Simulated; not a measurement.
# Zr_Be (+2) in a 81-atom cell of Be2C (Fm-3m)

Aim: the structure, spin and electronic states of Zr_Be in Be2C (Fm-3m) with charge +2. The model is a cell of 81 host atoms with 1 Be taken out and 1 Zr put in.

Calculated with an electronic-structure code; plane-wave PAW DFT, PBE and HSE06; relaxation and single points of a defect supercell at fixed charge in a uniform background.

Report form: the programs' logs are mostly left out.

In doubt: a hybrid run on one k-point (step 4), which bears on gaps, levels and energies.

### 1. The structure

The cell holds 81 atoms: 53 Be, 27 C and 1 Zr. Cell: a = 9.135 Å, b = 9.135 Å, c = 9.135 Å, α = 60.0°, β = 60.0°, γ = 60.0°. It derives from Be2C (space group Fm-3m). Nearest the centre at fractional (0.417, 0.417, 0.417): Zr41 at 0.00 Å, C51 at 1.86 Å, C69 at 1.86 Å, C45 at 1.86 Å, C42 at 1.86 Å, Be13 at 2.15 Å, Be31 at 2.15 Å, Be37 at 2.15 Å. The cell carries charge +2.

Coordinates:

Known beforehand: the electronic dielectric constant, 6.97, and the static one, 14.34, computed on the host (DFPT, PBEsol).

The cell's shortest repeat is 9.1 Å.

### 2. Geometry, PBE

Random displacements of about 0.05 Å break the site symmetry at the start, so that the relaxation can reach a distorted minimum if there is one. Forces are taken at the zone centre alone. The cell holds 2 electrons fewer than the neutral one, with a uniform background that keeps it neutral on the whole.

Contents of qp2.relax/input.yaml:

```yaml
crystal:
  lattice:
    - [0.0, 2.15303083, 2.15303083]
    - [2.15303083, 0.0, 2.15303083]
    - [2.15303083, 2.15303083, 0.0]
  atoms:
    - { symbol: Be, position: [0.75, 0.75, 0.75] }
    - { symbol: Be, position: [0.25, 0.25, 0.25] }
    - { symbol: C, position: [0.0, 0.0, 0.0] }
  supercell: [3, 3, 3]
  defects: [{ substitution: { at: 40, symbol: Zr } }]
total_charge: 2
basis:
  ecutwfc: 420
  xc_grid: 2
hamiltonian:
  xc: pbe
kpoints:
  mp_grid: { grid: [1, 1, 1] }
scf:
  occupations: { method: fixed }
  max_iter: 60
output:
  forces: true
  charged_corrections:
    epsilon: 6.97
    static_epsilon: 14.34
    defect_position: [0.416667, 0.416667, 0.416667]
relax:
  f_tol: 0.02
  max_steps: 60
  random_displacement: { amplitude: 0.05, seed: 786 }
checkpoint:
  write: "../qp2.relax.run"
  compress: false
  write_wavefunctions: true
  write_every: 100000
```

Started as:

```console
$ dft run input.yaml --threads 32 --pin off --max-ram 131891MiB --backend cuda --events-out ev --progress --plain --runs-dir out
```

It took 4.2 s on 1 × NVIDIA GB200 with 32 threads of Arm Neoverse V2, shared host; peak memory 1.2 GiB; 12 s of CPU time.

The steps of the relaxation:

| step | energy less that of the first step (eV) | largest force component (eV/Å) |
| --- | --- | --- |
| 1 | 0.0000 | 4.9589 |
| 2 | -4.5035 | 2.2098 |
| 3 | -5.9161 | 0.1812 |
| 4 | -5.9301 | 0.0125 |
| 5 | -5.9301 | 0.0126 |

The atoms that moved most (Å, from the sites as typed, ahead of the random displacement, the mean shift of all atoms taken out):

| atom | dx | dy | dz | length |
| --- | --- | --- | --- | --- |
| Be10 | 0.000 | -0.226 | 0.001 | 0.226 |
| Be4 | 0.003 | 0.003 | -0.225 | 0.225 |
| Be28 | -0.225 | -0.002 | -0.002 | 0.225 |
| Be13 | 0.225 | -0.001 | 0.000 | 0.225 |
| Be31 | -0.002 | 0.225 | 0.002 | 0.225 |
| Be37 | 0.001 | -0.001 | 0.225 | 0.225 |
| C42 | -0.093 | -0.091 | -0.090 | 0.159 |
| C45 | 0.091 | 0.090 | -0.093 | 0.158 |

The largest force component ends at 0.0126 eV/Å, within the tolerance of 0.02 eV/Å. The energy fell by 5.93 eV, counted from the randomly displaced start.

Neighbours of Zr41 at the end:

| atom | distance (Å) |
| --- | --- |
| C42 | 2.023 |
| C51 | 2.023 |
| C69 | 2.023 |
| C45 | 2.023 |
| Be28 | 2.378 |
| Be4 | 2.378 |
| Be10 | 2.378 |
| Be37 | 2.378 |
| Be13 | 2.379 |
| Be31 | 2.379 |

### 3. Single point on the relaxed structure

This run also reports how far each state near the gap is spread.

Contents of qp2.semi/input.yaml:

```yaml
crystal:
  checkpoint: "../qp2.relax.run"
  host: checkpoint
total_charge: 2
basis:
  ecutwfc: 420
  xc_grid: 2
hamiltonian:
  xc: pbe
kpoints:
  mp_grid: { grid: [1, 1, 1] }
scf:
  occupations: { method: fixed }
  max_iter: 60
output:
  forces: true
  charged_corrections:
    epsilon: 6.97
    static_epsilon: 14.34
    defect_position: [0.416667, 0.416667, 0.416667]
  eigenvalues: true
  eigenstates: { localisation: true }
checkpoint:
  read: "../qp2.relax.run"
  write: "../qp2.semi.run"
  compress: false
  write_wavefunctions: false
  write_every: 100000
```

Elapsed: 1.4 s, on 1 × NVIDIA GB200 with 32 threads; peak memory 1.1 GiB; 3.6 s of CPU time.

From eigenstates.tsv, first k-point; energies on the run's zero. The participation number counts the atoms that a state is spread over, of 81; bands count from 0.

| spin | band | energy (eV) | occupation | participation | largest share on | share |
| --- | --- | --- | --- | --- | --- | --- |
| both | 106 | 8.910 | 2.00 | 35.8 | C81 | 0.09 |
| both | 107 | 8.910 | 2.00 | 37.1 | C81 | 0.09 |
| both | 108 | 8.910 | 2.00 | 37.2 | C81 | 0.09 |
| both | 109 | 10.179 | 2.00 | 44.0 | C81 | 0.04 |
| both | 110 | 10.179 | 2.00 | 44.2 | C54 | 0.04 |
| both | 111 | 10.180 | 2.00 | 44.0 | C81 | 0.04 |
| both | 112 | 11.841 | 0.00 | 12.9 | Zr41 | 0.24 |
| both | 113 | 11.841 | 0.00 | 12.9 | Zr41 | 0.24 |
| both | 114 | 12.317 | 0.00 | 40.7 | Zr41 | 0.09 |
| both | 115 | 12.318 | 0.00 | 41.1 | Zr41 | 0.09 |
| both | 116 | 12.319 | 0.00 | 41.0 | Zr41 | 0.09 |

Under PBE at the zone centre alone, the highest filled state is spread over 44 of 81 atoms, and the lowest empty one, 1.66 eV above it, is spread over 13 of 81 atoms.

### 4. Levels and charges at this geometry, HSE06

Exact exchange opens the gap and lessens the self-interaction that spreads bound carriers; this run is a single point, since a relaxation would cost many times more. This run also reports how far each state near the gap is spread.

qp2.hyb/input.yaml, as its differences from qp2.semi/input.yaml of step 3:

```diff
@@ -8,3 +8,3 @@
 hamiltonian:
-  xc: pbe
+  xc: hse06
 kpoints:
@@ -24,3 +24,3 @@
   read: "../qp2.relax.run"
-  write: "../qp2.semi.run"
+  write: "../qp2.hyb.run"
   compress: false
```

Elapsed: 4.1 s, on 1 × NVIDIA GB200 with 32 threads; peak memory 1.6 GiB; 12 s of CPU time.

Under HSE06 at the zone centre alone the largest force component on this structure is 0.15 eV/Å, so it isn't at rest in these settings.

Under HSE06 at the zone centre alone, the highest filled state is spread over 45 of 81 atoms, and the lowest empty one, 2.60 eV above it, is spread over 13 of 81 atoms.

### 5. Results

| Item | Value |
| --- | --- |
| charge | +2 |
| total moment | none, the run has no spin polarisation |
| energy gained in the first finished relaxation of this state as set up | 5.93 eV, from the randomly displaced start |
| largest displacement from the ideal sites (PBE) | 0.23 Å |
| neighbours of Zr41 (PBE) | C 2.02, C 2.02, C 2.02, C 2.02, Be 2.38, Be 2.38, Be 2.38, Be 2.38, Be 2.38, Be 2.38 Å |
| move of Zr41 off its site | 0.00 Å |
| highest filled state at the first k-point (PBE, zone centre alone) | spread over 44 of 81 atoms |
| lowest empty state at the first k-point (PBE, zone centre alone) | 1.66 eV above it, spread over 13 of 81 atoms |
| highest filled state at the first k-point (HSE06, zone centre alone) | spread over 45 of 81 atoms |
| lowest empty state at the first k-point (HSE06, zone centre alone) | 2.60 eV above it, spread over 13 of 81 atoms |

What this shows: At charge +2 the cell relaxes by 5.93 eV from its start (a figure that depends in part on that start) in its first finished relaxation; after the last one (PBE) atoms stand up to 0.23 Å from the ideal sites; at the first k-point (PBE, zone centre alone) the highest filled state is spread over 44 of 81 atoms and the lowest empty one lies 1.66 eV above it. The energy fell by 5.930 eV from the randomly displaced start; against the sites as typed, Be10 ends farthest off, by 0.23 Å, once the mean shift is taken out. What this leaves open (PBE results): sampling at the zone centre alone can move energies of charged and open-shell states by tenths of an eV or more in cells of this size; PBE makes the gap too small and tends to spread out bound carriers.

[Logs are printed without paths, hosts, clocks, repeated set-up lines and the standing remarks that a program may print on its own settings, such as how far it seeks lower states.]

[Hosts, paths, dates, database ids (printed as entryN), source tags and the programs' standing remarks are cut or masked in the printed files.]

[A defect's name tells the site on which it was built; relaxed atoms can leave that site.]

[For some hosts the program warned that the k-mesh of the response run may be too coarse for force constants and the static dielectric constant; such warnings are not shown here.]
